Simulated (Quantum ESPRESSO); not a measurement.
## InNi2SbO6: parallel and opposed starts

A self-consistent run ends on one state, which hangs on the start. Several orders of InNi2SbO6 are started in Quantum ESPRESSO and their energies compared.

Method: LDA with U = 6 eV on Ni d (ortho-atomic projectors); plane waves with GBRV 1.5 LDA potentials, no spin-orbit coupling, in Quantum ESPRESSO 7.5.

The experiments to compare with:

“Spin and Dipole Ordering in Ni2InSbO6 and Ni2ScSbO6 with corundum-related structure” (2013, arxiv:1304.0474) reports for Ni2InSbO6, trigonal corundum-related Ni3TeO6 type, by neutron powder diffraction (solid state reaction powder, 1.7 K): moment (ordered Ni moment, helical model, equal on both Ni sites) 1.89 ± 0.05 μB [refined within an incommensurate spiral model; moment direction in the basal plane not …].

### 1. Set-up

The structure is trigonal, space group R3 (No. 146). The conventional cell has a = 5.286 Å, b = 5.286 Å, c = 14.240 Å, α = 90.00°, β = 90.00°, γ = 120.00°. In has 6 O at 2.13 to 2.29 Å nearest. Ni has 6 O at 2.05 to 2.15 Å nearest. Nearest to Ni lie 6 O at 2.08 to 2.16 Å. Sb has 6 O at 2.00 to 2.06 Å nearest. O has 1 Sb at 2.00 Å and 2 Ni at 2.08 to 2.15 Å and 1 In at 2.29 Å nearest. Nearest to O lie 2 Ni at 2.05 to 2.16 Å and 1 Sb at 2.06 Å and 1 In at 2.13 Å. Farther neighbours and most contacts between anions are not listed.

The cell comes from Materials Project 2023-11-01, a database of computed structures, and need not be the stable phase.

### 2. Run 1 (ferro ++)

The signs are those of the starting moments on the seeded atoms, the atoms that are given a moment.

pw.in reads:

```
&CONTROL
  calculation = 'scf'
  prefix = 'pwscf'
  outdir = './tmp'
  pseudo_dir = './pseudo'
  disk_io = 'nowf'
/
&SYSTEM
  ibrav = 0
  nat = 10
  ntyp = 4
  ecutwfc = 40
  ecutrho = 280
  nbnd = 66
  occupations = 'smearing'
  smearing = 'fd'
  degauss = 0.00367493
  nspin = 2
  starting_magnetization(1) = 0
  starting_magnetization(2) = 0.1111
  starting_magnetization(3) = 0
  starting_magnetization(4) = 0
/
&ELECTRONS
  conv_thr = 2d-08
  electron_maxstep = 150
  mixing_beta = 0.3
/
ATOMIC_SPECIES
In    114.8180 in_lda_v1.4.uspp.F.UPF
Ni     58.6934 ni_lda_v1.4.uspp.F.UPF
Sb    121.7600 sb_lda_v1.4.uspp.F.UPF
O      15.9990 o_lda_v1.2.uspp.F.UPF
CELL_PARAMETERS angstrom
   2.6431540372    1.5260256949    4.7466677741
  -2.6431540372    1.5260256949    4.7466677741
   0.0000000000   -3.0520513898    4.7466677741
ATOMIC_POSITIONS crystal
In      0.2056830000    0.2056830000    0.2056830000
Ni      0.9983680000    0.9983680000    0.9983680000
Ni      0.4931743300    0.4931743300    0.4931743300
Sb      0.6959510000    0.6959510000    0.6959510000
O       0.7864580000    0.0838620000    0.4128670000
O       0.0838620000    0.4128670000    0.7864580000
O       0.4128670000    0.7864580000    0.0838620000
O       0.3021400000    0.8828500000    0.6150450000
O       0.8828500000    0.6150450000    0.3021400000
O       0.6150450000    0.3021400000    0.8828500000
K_POINTS automatic
6 6 6 0 0 0
HUBBARD {ortho-atomic}
U Ni-3d 6.0000
```

The run is started by

```bash
$ OMP_NUM_THREADS=1 mpirun -n 4 pw.x -nk 4 -in pw.in > pw.out
```

Log:

```text
Program PWSCF v.7.5 starts

     Message from routine setup:
     using ibrav=0 with symmetry is DISCOURAGED, use correct ibrav instead

     K-points division:     npool     =       4
     Subspace diagonalization in iterative solution of the eigenvalue problem:

     G-vector sticks info
     --------------------
     sticks:   dense  smooth     PW     G-vecs:    dense   smooth      PW
     Sum        2109    1197    359                61349    26491    4387

     Using Slab Decomposition

     bravais-lattice index     =            0
     lattice parameter (alat)  =      10.6641  a.u.
     unit-cell volume          =     775.2129 (a.u.)^3
     number of atoms/cell      =           10
     number of atomic types    =            4
     number of electrons       =       100.00
     number of Kohn-Sham states=           66
     kinetic-energy cutoff     =      40.0000  Ry
     charge density cutoff     =     280.0000  Ry
     scf convergence threshold =      2.0E-08
     mixing beta               =       0.3000
     number of iterations used =            8  plain     mixing
     Exchange-correlation= SLA  PZ   NOGX NOGC
                           (   1   1   0   0   0   0   0)
     Hubbard projectors: ortho-atomic
     Hubbard parameters of DFT+U (Dudarev formulation) in eV:
     U(Ni-3d) =  6.0000

     Internal variables: lda_plus_u =T, lda_plus_u_kind = 0

     Internal variables: orbital_resolved =F, hub_pot_fix =F, apply_U = F

     celldm(1)=  10.664130  celldm(2)=   0.000000  celldm(3)=   0.000000
     celldm(4)=   0.000000  celldm(5)=   0.000000  celldm(6)=   0.000000

     crystal axes: (cart. coord. in units of alat)
               a(1) = (   0.468377   0.270418   0.841128 )
               a(2) = (  -0.468377   0.270418   0.841128 )
               a(3) = (   0.000000  -0.540836   0.841128 )

     reciprocal axes: (cart. coord. in units 2 pi/alat)
               b(1) = (  1.067515  0.616330  0.396293 )
               b(2) = ( -1.067515  0.616330  0.396293 )
               b(3) = (  0.000000 -1.232660  0.396293 )

     PseudoPot. # 1 for In read from file:
     in_lda_v1.4.uspp.F.UPF
     Pseudo is Ultrasoft + core correction, Zval = 13.0
     Generated by new atomic code, or converted to UPF format
     Using radial grid of  889 points,  6 beta functions with:
                l(1) =   0
                l(2) =   0
                l(3) =   1
                l(4) =   1
                l(5) =   2
                l(6) =   2
     Q(r) pseudized with  6 coefficients,  rinner =    1.400   1.400   1.400
                                                       1.400   1.400

     PseudoPot. # 2 for Ni read from file:
     ni_lda_v1.4.uspp.F.UPF
     Pseudo is Ultrasoft + core correction, Zval = 18.0
     Generated by new atomic code, or converted to UPF format
     Using radial grid of  865 points,  6 beta functions with:
                l(1) =   0
                l(2) =   0
                l(3) =   1
                l(4) =   1
                l(5) =   2
                l(6) =   2
     Q(r) pseudized with 10 coefficients,  rinner =    0.980   0.980   0.980
                                                       0.980   0.980

     PseudoPot. # 3 for Sb read from file:
     sb_lda_v1.4.uspp.F.UPF
     Pseudo is Ultrasoft + core correction, Zval = 15.0
     Generated by new atomic code, or converted to UPF format
     Using radial grid of  891 points,  6 beta functions with:
                l(1) =   0
                l(2) =   0
                l(3) =   1
                l(4) =   1
                l(5) =   2
                l(6) =   2
     Q(r) pseudized with  8 coefficients,  rinner =    1.350   1.350   1.350
                                                       1.350   1.350

     PseudoPot. # 4 for O  read from file:
     o_lda_v1.2.uspp.F.UPF
     Pseudo is Ultrasoft + core correction, Zval =  6.0
     Generated by new atomic code, or converted to UPF format
     Using radial grid of  737 points,  5 beta functions with:
                l(1) =   0
                l(2) =   0
                l(3) =   1
                l(4) =   1
                l(5) =   2
     Q(r) pseudized with  8 coefficients,  rinner =    0.900   0.900   0.900
                                                       0.900   0.900

     atomic species   valence    mass     pseudopotential
     In               13.00   114.81800     In( 1.00)
     Ni               18.00    58.69340     Ni( 1.00)
     Sb               15.00   121.76000     Sb( 1.00)
     O                 6.00    15.99900     O ( 1.00)

     Starting magnetic structure
     atomic species   magnetization
     In              0.000
     Ni              0.111
     Sb              0.000
     O               0.000

      3 Sym. Ops. (no inversion) found

   Cartesian axes

     site n.     atom                  positions (alat units)
         1        In     tau(   1) = (  -0.0000000   0.0000000   0.5190174  )
         2        Ni     tau(   2) = (  -0.0000000  -0.0000000   2.5192668  )
         3        Ni     tau(   3) = (   0.0000000   0.0000000   1.2444687  )
         4        Sb     tau(   4) = (  -0.0000000   0.0000000   1.7561523  )
         5        O      tau(   5) = (   0.3290801   0.0120568   1.0793249  )
         6        O      tau(   6) = (  -0.1540985  -0.2910201   1.0793249  )
         7        O      tau(   7) = (  -0.1749816   0.2789633   1.0793249  )
         8        O      tau(   8) = (  -0.2719914  -0.0121958   1.5140604  )
         9        O      tau(   9) = (   0.1254338   0.2416494   1.5140604  )
        10        O      tau(  10) = (   0.1465576  -0.2294536   1.5140604  )

     number of k points=    40  Fermi-Dirac smearing, width (Ry)=  0.0037
                       cart. coord. in units 2pi/alat
        k(    1) = (   0.0000000   0.0000000   0.0000000), wk =   0.0046296
        k(    2) = (   0.0000000  -0.2054434   0.0660488), wk =   0.0277778
        k(    3) = (   0.0000000  -0.4108868   0.1320977), wk =   0.0277778
        k(    4) = (   0.0000000   0.6163302  -0.1981465), wk =   0.0138889
        k(    5) = (  -0.1779192  -0.1027217   0.1320977), wk =   0.0277778
        [... 35 further k-points ...]

     Dense  grid:    61349 G-vectors     FFT dimensions: (  60,  60,  60)

     Smooth grid:    26491 G-vectors     FFT dimensions: (  45,  45,  45)

     Check: negative core charge=   -0.000007
     Generating pointlists ...
     new r_m :   0.1555 (alat units)  1.6584 (a.u.) for type    1
     new r_m :   0.1500 (alat units)  1.5992 (a.u.) for type    2
     new r_m :   0.1465 (alat units)  1.5627 (a.u.) for type    3
     new r_m :   0.1465 (alat units)  1.5627 (a.u.) for type    4

     Initial potential from superposition of free atoms

     starting charge      93.5000, renormalised to     100.0000

     STARTING HUBBARD OCCUPATIONS:

     =================== HUBBARD OCCUPATIONS ===================
     ------------------------ ATOM    2 ------------------------
     Tr[ns(  2)] (up, down, total) =   5.00000  3.00000  8.00000
     Atomic magnetic moment for atom   2 =   2.00000
     [... lines left out ...]
     ------------------------ ATOM    3 ------------------------
     Tr[ns(  3)] (up, down, total) =   5.00000  3.00000  8.00000
     Atomic magnetic moment for atom   3 =   2.00000
     [... lines left out ...]
     Number of occupied Hubbard levels =   16.0000

     Atomic wfc used for Hubbard projectors are orthogonalized

     Starting wfcs are   68 randomized atomic wfcs

     Self-consistent Calculation

     iteration #  1     ecut=    40.00 Ry     beta= 0.30
     Davidson diagonalization with overlap
     ethr =  1.00E-02,  avg # of iterations =  4.1

     =================== HUBBARD OCCUPATIONS ===================
     ------------------------ ATOM    2 ------------------------
     Tr[ns(  2)] (up, down, total) =   2.53628  0.29322  2.82950
     Atomic magnetic moment for atom   2 =   2.24305
     [... lines left out ...]
     ------------------------ ATOM    3 ------------------------
     Tr[ns(  3)] (up, down, total) =   2.73205  0.32683  3.05888
     Atomic magnetic moment for atom   3 =   2.40522
     [... lines left out ...]
     Number of occupied Hubbard levels =    5.8884

     total energy              =   -1174.62979206 Ry
     estimated scf accuracy    <      66.74160255 Ry

     total magnetization       =     5.24 Bohr mag/cell
     absolute magnetization    =     5.52 Bohr mag/cell

     iteration #  2     ecut=    40.00 Ry     beta= 0.30
     Davidson diagonalization with overlap
     ethr =  1.00E-02,  avg # of iterations =  3.0

     total energy              =   -1195.39697702 Ry
     estimated scf accuracy    <      40.59176999 Ry

     total magnetization       =     0.12 Bohr mag/cell
     absolute magnetization    =     0.32 Bohr mag/cell

     iteration #  3     ecut=    40.00 Ry     beta= 0.30
     Davidson diagonalization with overlap
     ethr =  1.00E-02,  avg # of iterations =  2.0

     total energy              =   -1195.41014461 Ry
     estimated scf accuracy    <       9.31392007 Ry

     total magnetization       =     1.39 Bohr mag/cell
     absolute magnetization    =     1.40 Bohr mag/cell

     [... further iterations left out ...]

     iteration # 19     ecut=    40.00 Ry     beta= 0.30
     Davidson diagonalization with overlap
     ethr =  8.03E-11,  avg # of iterations =  1.0

     total energy              =   -1197.53592483 Ry
     estimated scf accuracy    <       0.00000005 Ry

     total magnetization       =     4.00 Bohr mag/cell
     absolute magnetization    =     4.07 Bohr mag/cell

     iteration # 20     ecut=    40.00 Ry     beta= 0.30
     Davidson diagonalization with overlap
     ethr =  5.07E-11,  avg # of iterations =  1.0

     total energy              =   -1197.53592486 Ry
     estimated scf accuracy    <       0.00000004 Ry

     total magnetization       =     4.00 Bohr mag/cell
     absolute magnetization    =     4.07 Bohr mag/cell

     iteration # 21     ecut=    40.00 Ry     beta= 0.30
     Davidson diagonalization with overlap
     ethr =  3.69E-11,  avg # of iterations =  1.1

     total energy              =   -1197.53592494 Ry
     estimated scf accuracy    <       0.00000002 Ry

     total magnetization       =     4.00 Bohr mag/cell
     absolute magnetization    =     4.07 Bohr mag/cell

     iteration # 22     ecut=    40.00 Ry     beta= 0.30
     Davidson diagonalization with overlap
     ethr =  2.05E-11,  avg # of iterations =  1.7

     Magnetic moment per site  (integrated on atomic sphere of radius R)
     atom   1 (R=0.156)  charge=  9.2992  magn= -0.0001
     atom   2 (R=0.150)  charge= 15.5210  magn=  1.6836
     atom   3 (R=0.150)  charge= 15.5065  magn=  1.6866
     atom   4 (R=0.147)  charge= 10.0985  magn=  0.0002
     atom   5 (R=0.147)  charge=  5.4627  magn=  0.0786
     atom   6 (R=0.147)  charge=  5.4627  magn=  0.0786
     atom   7 (R=0.147)  charge=  5.4627  magn=  0.0786
     atom   8 (R=0.147)  charge=  5.4814  magn=  0.0847
     atom   9 (R=0.147)  charge=  5.4814  magn=  0.0847
     atom  10 (R=0.147)  charge=  5.4814  magn=  0.0847

     End of self-consistent calculation

     =================== HUBBARD OCCUPATIONS ===================
     ------------------------ ATOM    2 ------------------------
     Tr[ns(  2)] (up, down, total) =   4.97604  3.26479  8.24083
     Atomic magnetic moment for atom   2 =   1.71125
     [... lines left out ...]
     ------------------------ ATOM    3 ------------------------
     Tr[ns(  3)] (up, down, total) =   4.97646  3.25616  8.23262
     Atomic magnetic moment for atom   3 =   1.72029
     [... lines left out ...]
     Number of occupied Hubbard levels =   16.4735

     [... lines left out ...]
     the Fermi energy is    10.0822 ev

!    total energy              =   -1197.53592501 Ry
     estimated scf accuracy    <          9.8E-09 Ry
     smearing contrib. (-TS)   =      -0.00000010 Ry
     internal energy E=F+TS    =   -1197.53592492 Ry

     The total energy is F=E-TS. E is the sum of the following terms:
     one-electron contribution =    -673.28435242 Ry
     hartree contribution      =     399.19057885 Ry
     xc contribution           =    -193.98555177 Ry
     ewald contribution        =    -729.59168876 Ry
     Hubbard energy            =       0.13508918 Ry

     total magnetization       =     4.00 Bohr mag/cell
     absolute magnetization    =     4.07 Bohr mag/cell

     convergence has been achieved in  22 iterations

=------------------------------------------------------------------------------=
   JOB DONE.
=------------------------------------------------------------------------------=
```

The job ended after 3.5 min (4 MPI ranks of Arm Neoverse V2, shared host; peak memory 0.97 GiB).

Spin moment in the atom's sphere by atom:

```tsv
atom	spin moment in the atom's sphere (μB)
In1	0.00
Ni2	1.68
Ni3	1.69
Sb4	0.00
O5	0.08
O6	0.08
O7	0.08
O8	0.08
O9	0.08
O10	0.08
```

Numbers from this step:

```
smearing term TS       : 1.32e-6 eV
magnetization          : 4 μB
absolute magnetization : 4.065 μB
final state            : ferromagnetic
```

[end of part 1 of 3]

[Logs and program files are shortened in this print: banners, set-up blocks, solver, clock and traceback lines can be left out without a mark of their own.]

[Logs are printed without paths, hosts, clocks, repeated set-up lines and the standing remarks that a program may print on its own settings, such as how far it seeks lower states.]

[Hosts, paths, dates, database ids (printed as entryN), source tags and the programs' standing remarks are cut or masked in the printed files.]

[Where a cell is said to come from a database of computed structures, the database is the Materials Project.]
